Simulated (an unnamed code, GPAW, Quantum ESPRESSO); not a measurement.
# Bands by layer and vacuum level of monolayer T-CdI2, part 2 of 7

Wanted: the bands by layer, the work function or ionisation potential, and valence spectra of monolayer T-CdI2.

unnamed code, Quantum ESPRESSO 7.5 and GPAW 26.7.0; DFT, PBEsol, plane-wave PAW, default files, scalar-relativistic (the session's first sound run).

So far, gap on the k-mesh (eV): step 3 (relaxation) 2.58.

## Step 4: Bands by layer

The main run: bands along the zone's path, the projected DOS and the planar potential.

Contents of input.yaml:

```yaml
crystal:
  lattice:
    - [4.3508961055, 3.0e-10, 0.0]
    - [-2.175448053, 3.7679865564, 0.0]
    - [0.0, 0.0, 18.4221436906]
  atoms:
    - { symbol: I, position: [0.6666666667, 0.3333333333, 0.5890060194] }
    - { symbol: Cd, position: [0.0, 0.0, 0.4999958898] }
    - { symbol: I, position: [0.3333333333, 0.6666666667, 0.4109829288] }
kpoints:
  mp_grid: { grid: [6, 6, 1] }
scf:
  occupations: { method: fermi_dirac, width: 0.02 }
  n_extra_bands: 8
hamiltonian:
  xc: pbesol
  pseudopotentials: { kind: paw }
output:
  forces: true
  write_potential: true
  volumetric_format: []
  efg: { contact_densities: true }
  dos:
    projected: true
    de: 0.05
    e_range: [-30, 12]
    method: { smearing: { sigma: 0.12, scheme: gaussian } }
  eigenstates:
    kpoints:
      - [0.33333333, 0.33333333, 0.0]
      - [0.31666667, 0.31666667, 0.0]
      - [0.3, 0.3, 0.0]
      - [0.28333333, 0.28333333, 0.0]
      - [0.26666667, 0.26666667, 0.0]
      - [0.25, 0.25, 0.0]
      # [... 40 more points ...]
      - [0.36666667, 0.26666667, 0.0]
      - [0.35, 0.3, 0.0]
    e_range: [-8.0, 6.0]
    unfold:
      supercell_matrix: [[1, 0, 0], [0, 1, 0], [0, 0, 1]]
      layers:
        axis: 3
        edges: [0.193853, 0.433236, 0.467425, 0.532564, 0.566761, 0.806136]
```

Started as:

```
$ dft run input.yaml --threads 4 --pin off --max-ram 12288MiB --backend cpu --events-out ev --progress --plain --runs-dir out
```

Numbers of over 12 decimals in the logs are rounded to 6 here.

Log:

```text
Warning: the atoms were moved onto the symmetric positions of the space group found under crystal.symmetry.tolerance 1.0e-5 (fractional; no operation is sought that the atoms, as they stand in a round, miss by more than twice it, and no atom is moved by as much as it), and the run uses the moved positions. Before a round's move an operation carried an atom to 3.48e-5 Å from where it should land, the largest such dist [...]
[...]
Cd, I: output.efg is read without spin–orbit coupling, which moves field gradients at and beside such atoms by some per cent and up to a factor of two; PAW files take it under magnetization.noncollinear and magnetization.spin_orbit
[...]
Crystal: 3 atoms, lattice volume = 302.015 Å³
Basis set: ecut = 420 eV, 5935 PW (Γ), exchange–correlation on 60×60×250 points (8 copies of the dense FFT grid, shifted against one another)
Bands: 35, of which v1, the nominal top of the filled ones, is band 27 counted from 1 (26 counted from 0)
Symmetry: 12 space group operations
[...]
k-points: 7 of 36
[...]
SCF iter   1: F=—  HF=-23050.266772 eV  |F-HF|=—  |Δ(HF+E_count)|=         —  Δρ=1.92e-3  dr2=1.26e-2  ethr=1.77e-3  ⟨swp⟩=12.1  Hψ=1355  notcnv=0
[...]
SCF iter   7: F=-23050.263614 eV  HF=-23050.263614 eV  |F-HF|=1.61e-8  |Δ(HF+E_count)|=   3.79e-7  Δρ=1.69e-6  dr2=1.20e-8  ethr=1.85e-10  ⟨swp⟩=18.1  Hψ=1784  notcnv=0
SCF 1 converged in 7 iterations: F = -23050.263614 eV  dr2 = 1.20e-8
[...]
WARN: The input density's exchange-correlation potential varies sharply where the density is thin. Do not read a vacuum level from v_tot or v_xc, or from such a field of the output density. On a cell that repeats whose density bears no net charge and no dipole along the vacuum's axis use v_es (v_loc + v_h of the components); under efield.dipole_correction with no amplitude use v_es + v_field, which holds any external [...]
SCF converged after 7 iterations
Free energy (F): -23050.263614 eV
[...]
Internal energy: -23050.263614 eV  (E = F + TS)
E sigma→0 (E₀):  -23050.263614 eV
Fermi energy:    -0.792520 eV
[...]
--- Forces (eV/Å), atoms counted from 1 ---
  atom   1  I     -0.00000000    -0.00000000     0.02042847
  atom   2  Cd    -0.00000000    -0.00000000     0.00000000
  atom   3  I      0.00000000     0.00000000    -0.02042847
  max |Σ_I F_I| component: 2.31e-18 eV/Å
--- PAW observables at the nuclei: V_zz in 10²¹ V/m², potentials from the cell's mean, atoms counted from 1 ---
  atom   1  I  V_zz =   -13.086743   η = 0.0000   by run symmetry: allowed
            electrostatic potential = -8878.976171 V   contact ρ = 1601686.867028 e/Å³
  atom   2  Cd V_zz =    +1.080087   η = 0.0000   by run symmetry: allowed
            electrostatic potential = -7694.661258 V   contact ρ = 1034361.691807 e/Å³
  atom   3  I  V_zz =   -13.086743   η = 0.0000   by run symmetry: allowed
            electrostatic potential = -8878.976171 V   contact ρ = 1601686.867028 e/Å³
--- Band table (eV; the first three rows and the last of 7) ---
  k-point 0: bands = [... 23 lower, -2.4051, -2.4051, -2.1290, -2.1290, 0.7105, 2.2690, 4.0246, 4.0246, ... 4 higher]
  k-point 1: bands = [... 23 lower, -2.7618, -2.6944, -2.5261, -2.0887, 1.2056, 2.9298, 3.6914, 4.2658, ... 4 higher]
  k-point 2: bands = [... 23 lower, -3.3130, -3.2583, -2.3874, -2.1581, 0.8370, 3.1438, 4.3123, 4.9321, ... 4 higher]
  k-point 6: bands = [... 23 lower, -4.3080, -3.8918, -2.4675, -2.4675, 1.2266, 4.3784, 4.3784, 5.5613, ... 4 higher]
```

Elapsed: 7 s, on 4 threads of Arm Neoverse V1, shared host; peak memory 0.7 GiB.

This step gave:

* free energy: -23050.2636 eV
* symmetry operations: 12
* zero of energy: valence-band maximum
* share of occupied states in no projected shell: 0.0093 of the occupied states in the window

A(k,E), total over k along the path and E. Zero: valence-band maximum.

Values in eV⁻¹, 12 rows by 16 columns, each cell a mean:
```
0.81 0.95 1.39 1.97 1.98 2.44 2.97 2.79 1.99 1.25 0.87 0.76 0.65 0.92 1.15 0.82
0.07 0.09 0.12 0.20 0.65 0.95 0.75 0.87 0.93 0.80 0.71 0.72 0.73 0.36 0.10 0.07
0.60 0.58 0.62 0.70 0.70 0.39 0.40 0.34 0.56 0.53 0.20 0.11 0.10 0.12 0.33 0.59
0.29 0.33 0.30 0.23 0.26 0.63 0.82 0.76 0.42 0.43 0.74 0.80 0.80 0.79 0.58 0.31
0.06 0.06 0.07 0.08 0.09 0.11 0.13 0.12 0.10 0.09 0.09 0.11 0.12 0.10 0.07 0.06
0.21 0.26 0.31 0.32 0.41 0.70 0.99 0.85 0.66 0.57 0.51 0.46 0.43 0.33 0.25 0.21
1.59 1.60 1.94 2.30 2.74 3.42 3.24 3.35 3.08 2.51 1.86 1.63 1.62 1.65 1.61 1.59
1.47 1.62 1.61 1.68 1.26 0.31 0.20 0.23 0.69 1.26 1.53 1.52 1.53 1.59 1.63 1.48
1.25 1.06 0.77 0.61 0.72 0.74 0.74 0.74 0.74 0.68 0.80 0.92 0.91 0.93 1.03 1.24
0.82 0.81 0.73 0.46 0.24 0.18 0.17 0.17 0.20 0.34 0.66 0.81 0.84 0.84 0.83 0.82
0.06 0.06 0.05 0.04 0.03 0.03 0.03 0.03 0.03 0.04 0.05 0.06 0.07 0.07 0.07 0.07
0.02 0.02 0.02 0.02 0.02 0.02 0.02 0.02 0.02 0.02 0.02 0.02 0.02 0.02 0.02 0.02
```
Columns: k along the path (Å⁻¹) from 0 to 2.28; rows upwards: E (eV) from -6.40 to 6.38.

A(k,E), top over k along the path and E. Zero: valence-band maximum.

Ten even steps from '0' (0.00 eV⁻¹) to '9' (1.67 eV⁻¹), each cell a mean:
```
122233322346665433221111112221
000001233221111211111111121000
000000001210001221111111100000
000000000012221000000000000000
000000000000000000000000000000
111111111110001111110000001111
000000000001110000001111110000
000000000000000000000000000000
000000000000000000000000000000
000000000000000000000000000000
000000001123332221111111100000
444334567789999754444444444444
111233323542223455432111111111
122222343100000022223444443221
543333200000000001221000012345
111100000000000000001222222211
000111111111111111111000000000
111100000000000000000111111111
000000000000000000000000000000
000000000000000000000000000000
000000000000000000000000000000
000000000000000000000000000000
```
Columns: k along the path (Å⁻¹) from 0 to 2.28; rows upwards: E (eV) from -6.40 to 6.38.

A(k,E), middle over k along the path and E. Zero: valence-band maximum.

Values in eV⁻¹, 12 rows by 16 columns, each cell a mean:
```
0.26 0.28 0.35 0.39 0.36 0.47 0.58 0.54 0.35 0.20 0.15 0.14 0.12 0.17 0.30 0.26
0.02 0.02 0.03 0.04 0.11 0.14 0.11 0.13 0.15 0.14 0.12 0.11 0.11 0.06 0.02 0.02
0.16 0.16 0.17 0.19 0.18 0.08 0.06 0.06 0.13 0.14 0.05 0.03 0.02 0.03 0.09 0.16
0.08 0.09 0.08 0.06 0.06 0.14 0.19 0.17 0.10 0.11 0.20 0.22 0.22 0.21 0.16 0.08
0.01 0.01 0.01 0.01 0.01 0.02 0.02 0.02 0.01 0.01 0.02 0.02 0.03 0.02 0.01 0.01
0.03 0.04 0.04 0.04 0.04 0.06 0.09 0.08 0.06 0.05 0.05 0.05 0.05 0.04 0.03 0.03
0.22 0.20 0.21 0.23 0.27 0.34 0.30 0.32 0.32 0.27 0.22 0.21 0.21 0.20 0.20 0.22
0.18 0.23 0.26 0.26 0.17 0.04 0.03 0.03 0.09 0.18 0.20 0.22 0.23 0.24 0.24 0.18
0.24 0.18 0.13 0.14 0.19 0.21 0.21 0.21 0.20 0.17 0.15 0.15 0.14 0.15 0.17 0.23
0.20 0.20 0.18 0.12 0.06 0.05 0.05 0.05 0.05 0.09 0.17 0.20 0.21 0.20 0.20 0.20
0.01 0.01 0.01 0.01 0.01 0.01 0.01 0.01 0.01 0.01 0.01 0.01 0.02 0.02 0.01 0.01
0.00 0.00 0.00 0.00 0.00 0.00 0.00 0.00 0.00 0.00 0.00 0.00 0.00 0.00 0.00 0.00
```
Columns: k along the path (Å⁻¹) from 0 to 2.28; rows upwards: E (eV) from -6.40 to 6.38.

Peaks of A(k,E) at the labelled points: for each region the eleven nearest the zero at most, each over 6 % of that point's highest, and the highest may be left out; weight and spread sum the levels within three half widths or 0.3 eV, so near peaks share levels. Peaks of the spectral function, the first 40 of 50 rows:

```
point  weight on  E (eV)  A (1/eV)  weight near the peak  rms spread of levels (eV)
    K      total   -3.62     2.189                     1                          0
    K      total   -2.22     4.534                     3                      0.196
    K      total   -1.82     2.679                     3                      0.196
    K      total   -0.38     4.301                     2                          0
    K      total    3.32     2.144                     1                          0
    K        top   -3.62     0.486                 0.219                          0
    K        top   -2.22     1.296                 0.928                      0.203
    K        top    -1.8     0.931                 0.928                      0.203
    K        top   -0.38     1.386                 0.645                          0
    K        top    3.32     0.574                 0.268                          0
    K     middle   -3.62     0.548                 0.253                          0
    K     middle   -2.22      0.88                 0.443                      0.115
    K     middle   -0.38     0.589                 0.274                          0
    K     middle    3.32     0.583                 0.273                          0
    Γ      total   -3.02     2.156                     1                          0
    Γ      total    -0.3     5.896                     5                      0.189
    Γ      total   -0.06     5.463                     4                      0.138
    Γ      total     2.8     2.187                     1                          0
    Γ      total    4.36     2.219                     1                          0
    Γ      total    6.14     7.971                     4                      0.043
    Γ        top   -3.02      0.52                  0.24                          0
    Γ        top    -0.3     2.043                 1.705                      0.185
    Γ        top   -0.06     1.906                 1.408                      0.138
    Γ        top     2.8     0.488                 0.221                          0
    Γ        top    4.36     0.618                  0.28                          0
    Γ        top    6.16     1.833                 0.938                      0.046
    Γ     middle   -3.02     0.631                 0.296                          0
    Γ     middle   -0.32     0.454                 0.453                       0.21
    Γ     middle   -0.04     0.503                  0.32                      0.135
    Γ     middle     2.8     0.507                 0.235                          0
    Γ     middle    4.36     0.288                 0.127                          0
    Γ     middle    6.12     1.636                 0.781                      0.022
    M      total    -3.7     2.195                     1                          0
    M      total    -2.7     2.229                     1                          0
    M      total   -1.32     3.867                     2                      0.054
    M      total    -0.2     3.495                     2                      0.075
    M      total    2.58     2.159                     1                          0
    M      total    5.18     2.196                     1                          0
    M        top    -3.7     0.512                 0.231                          0
    M        top    -2.7     0.679                 0.306                          0
```

The DOS has structure finer than the step of the table below, so its rows give means over 0.5 eV, whole bins alone (the curve runs from -13.6 to 7.37 eV). Peaks (eV: height): total -11.23: 12.3, -7.23: 30.2, 6.47: 8.86, 7.07: 8.42; I 5p -2.43: 3.12, -1.83: 4.63, -1.23: 6.71, -0.43: 7.59; Cd 4d -7.23: 29.6; I 5s -11.23: 11.8; Cd 5s -11.73: 0.221, -3.63: 1.49, 3.07: 1.69.

* holds the states left over by the projection beside any projected weight of its own. DOS against E, zero at the valence-band maximum; means over each step; values in states/eV/cell:

```
E (eV)    total     I 5p    Cd 4d     I 5s    Cd 5s   Cd 5p*
 -12.5        0        0        0        0        0        0
 -12.0    0.314  0.00264   2.8e-4    0.268   0.0438   2.2e-4
 -11.5     4.56   0.0283   0.0863     4.26    0.180  0.00687
 -11.0     3.12  0.00874   0.0978     3.00   0.0143  0.00541
 -10.5        0        0        0   1.3e-5        0        0
 -10.0        0        0        0        0        0        0
  -9.5        0        0        0        0        0        0
  -9.0        0        0        0        0        0        0
  -8.5        0        0        0        0        0        0
  -8.0   6.4e-5        0   6.2e-5        0        0        0
  -7.5     7.16    0.151     6.97   0.0309  0.00235  0.00570
  -7.0     12.8    0.168     12.5    0.143  0.00622  0.00730
  -6.5  0.00573   1.1e-4  0.00536   2.5e-4   1.0e-5        0
  -6.0        0        0        0        0        0        0
  -5.5        0        0        0        0        0        0
  -5.0        0        0        0        0        0        0
  -4.5        0        0        0        0        0        0
  -4.0    0.249    0.146  0.00344  0.00362   0.0942  0.00141
  -3.5     2.62     1.53   0.0254   0.0812    0.965   0.0178
  -3.0     1.23    0.796   0.0114   0.0852    0.329   0.0122
  -2.5     2.10     2.00   0.0153  0.00920   6.0e-4   0.0724
  -2.0     2.26     2.14   0.0228  0.00555  0.00766   0.0844
  -1.5     3.35     3.19   0.0197  0.00484   0.0127    0.121
  -1.0     2.37     2.27   0.0162  0.00368  0.00590   0.0781
  -0.5     6.07     5.87    0.112  0.00481  0.00864   0.0708
   0.0     3.75     3.64   0.0888   4.4e-4   5.1e-4   0.0134
   0.5  0.00883  0.00858   2.3e-4        0        0   2.4e-5
   1.0        0        0        0        0        0        0
   1.5        0        0        0        0        0        0
   2.0   1.7e-4   6.1e-5        0        0   9.3e-5   1.5e-5
   2.5    0.383    0.135   6.8e-4  0.00614    0.207   0.0345
   3.0     2.32    0.882  0.00210   0.0375     1.18    0.217
   3.5     1.29    0.501   8.8e-4   0.0357    0.658   0.0970
   4.0   0.0178   8.2e-5        0   4.6e-5   6.6e-5   0.0176
   4.5   0.0962   1.9e-4        0   2.4e-4   4.0e-5   0.0957
   5.0     1.29   0.0281   7.0e-5  0.00389   0.0282     1.23
   5.5    0.879   0.0238   1.1e-4  0.00175   0.0168    0.836
   6.0     3.42   0.0927   3.8e-4  0.00478   0.0508     3.27
   6.5     5.43    0.105   7.5e-4  0.00132  0.00653     5.32
   7.0     5.77   0.0974   6.8e-4  0.00127   0.0170     5.66
```

Sums over each group's atoms; a table of it gives point samples, which can step over narrow peaks. The DOS of the group by E, zero at the valence-band maximum; values in states/eV:

```
E (eV)  layer 2: Cd 4d  layer 1: I 5p  layer 3: I 5p  layer 1: I 5s  layer 3: I 5s  layer 2: Cd 5s
   -13               0              0              0              0              0               0
   -12          6.2e-5         3.2e-4         3.2e-4         0.0367         0.0367          0.0133
   -11          0.0465        0.00186        0.00186          0.692          0.692         0.00505
   -10               0              0              0              0              0               0
    -9               0              0              0              0              0               0
    -8               0              0              0              0              0               0
    -7            9.60         0.0648         0.0648         0.0828         0.0828         0.00620
    -6               0              0              0              0              0               0
    -5               0              0              0              0              0               0
    -4          3.4e-4        0.00542        0.00542         1.3e-4         1.3e-4         0.00673
    -3          0.0144          0.400          0.400         0.0496         0.0496           0.347
    -2          0.0152          0.665          0.665        0.00164        0.00164         0.00461
    -1         0.00641          0.472          0.472         6.9e-4         6.9e-4         0.00253
     0          0.0918           1.76           1.76         1.1e-4         1.1e-4          2.2e-4
     1               0              0              0              0              0               0
     2               0              0              0              0              0               0
     3         0.00240          0.507          0.507         0.0145         0.0145            1.34
     4               0              0              0              0              0          1.8e-6
     5          5.0e-5         0.0128         0.0128        0.00227        0.00227          0.0239
     6          4.3e-4         0.0579         0.0579        0.00321        0.00321          0.0741
     7          7.5e-4         0.0622         0.0622         4.4e-4         4.4e-4          0.0106
```

This run's widths, added to any smearing of the DOS itself: Gaussian 0.15 eV, Lorentzian 0.2 eV plus 0.08 an eV of depth. Table of intensity by binding energy, zero at the valence-band maximum; values in % of the maximum within 13 eV:

```
binding energy (eV)  21.2 eV  60 eV  1486.7 eV  5414.7 eV
               -1.0     2.65  0.338      1.000       3.00
               -0.5     6.75  0.521       2.18       7.14
                0.0     61.0   2.63       17.5       61.2
                0.5     89.4   3.45       25.3       89.6
                1.0     41.6   1.56       11.8       42.0
                1.5     48.0   1.74       13.6       48.6
                2.0     35.1   1.59       10.3       36.2
                2.5     30.0   1.57       9.16       32.0
                3.0     17.7   1.58       6.90       24.6
                3.5     19.5   2.01       8.31       30.1
                4.0     7.47   1.91       4.21       12.1
                4.5     2.99   2.35       3.14       5.83
                5.0     2.24   3.43       3.88       5.48
                5.5     2.44   5.61       5.95       7.12
                6.0     3.72   10.8       11.1       12.0
                6.5     8.46   27.8       28.0       28.5
                7.0     24.8   84.8       84.8       83.8
                7.5     20.7   70.2       70.3       69.7
                8.0     6.79   22.5       22.8       24.1
                8.5     2.93   9.44       9.94       12.2
                9.0     1.63   5.13       5.84       9.25
                9.5     1.05   3.28       4.40       9.83
               10.0    0.746   2.43       4.41       14.1
               10.5        -   2.23       6.41       27.1
               11.0        -   2.75       12.2       59.0
               11.5        -   2.60       13.1       65.4
               12.0        -   1.55       6.93       33.6
               12.5        -  0.971       3.42       15.5
               13.0        -  0.698       2.00       8.44
               13.5        -  0.545       1.35       5.28
```

Maxima picked by a test of local sharpness, so broad peaks and shoulders can be missing; peaks within 0.45 eV of a curve's cut are left out. Valence peaks, by row:

```
photon energy (eV)  binding energy (eV)  height (% of the maximum within 13 eV)  main shell  its share (%)
              21.2                7.204                                   29.25       Cd 4d          91.91
              21.2                3.454                                   19.74        I 5p          97.82
              21.2                2.354                                   33.67        I 5p          98.95
              21.2                1.754                                   45.21        I 5p          99.17
              21.2                1.254                                      63        I 5p          99.37
              21.2               0.3038                                     100        I 5p          99.41
                60                7.204                                     100       Cd 4d          99.89
              1487                 11.3                                   14.45        I 5s          87.05
              1487                7.204                                     100       Cd 4d          98.71
              1487                3.454                                   8.372        I 5p          60.86
              1487                2.354                                   10.06        I 5p          87.34
              1487                1.254                                   17.58        I 5p          93.95
              1487               0.3038                                   28.29        I 5p          92.71
              5415                 11.3                                   71.75        I 5s          96.44
              5415                7.204                                   98.38       Cd 4d          93.91
              5415                3.454                                   30.39        I 5p           62.4
              5415                2.354                                   35.27        I 5p          92.76
              5415                1.754                                      46        I 5p          95.72
              5415                1.254                                   63.36        I 5p          97.05
              5415               0.3038                                     100        I 5p          97.63
```

(Part 2 of 7 ends here.)

[Logs are printed without paths, hosts, clocks, repeated set-up lines and the standing remarks that a program may print on its own settings, such as how far it seeks lower states.]

[Hosts, paths, dates, database ids (printed as entryN), source tags and the programs' standing remarks are cut or masked in the printed files.]

[Maps of the electrostatic potential energy from the unnamed code leave out the sawtooth potential of an applied field or a dipole correction, so their vacuum need not be flat; work functions include it.]
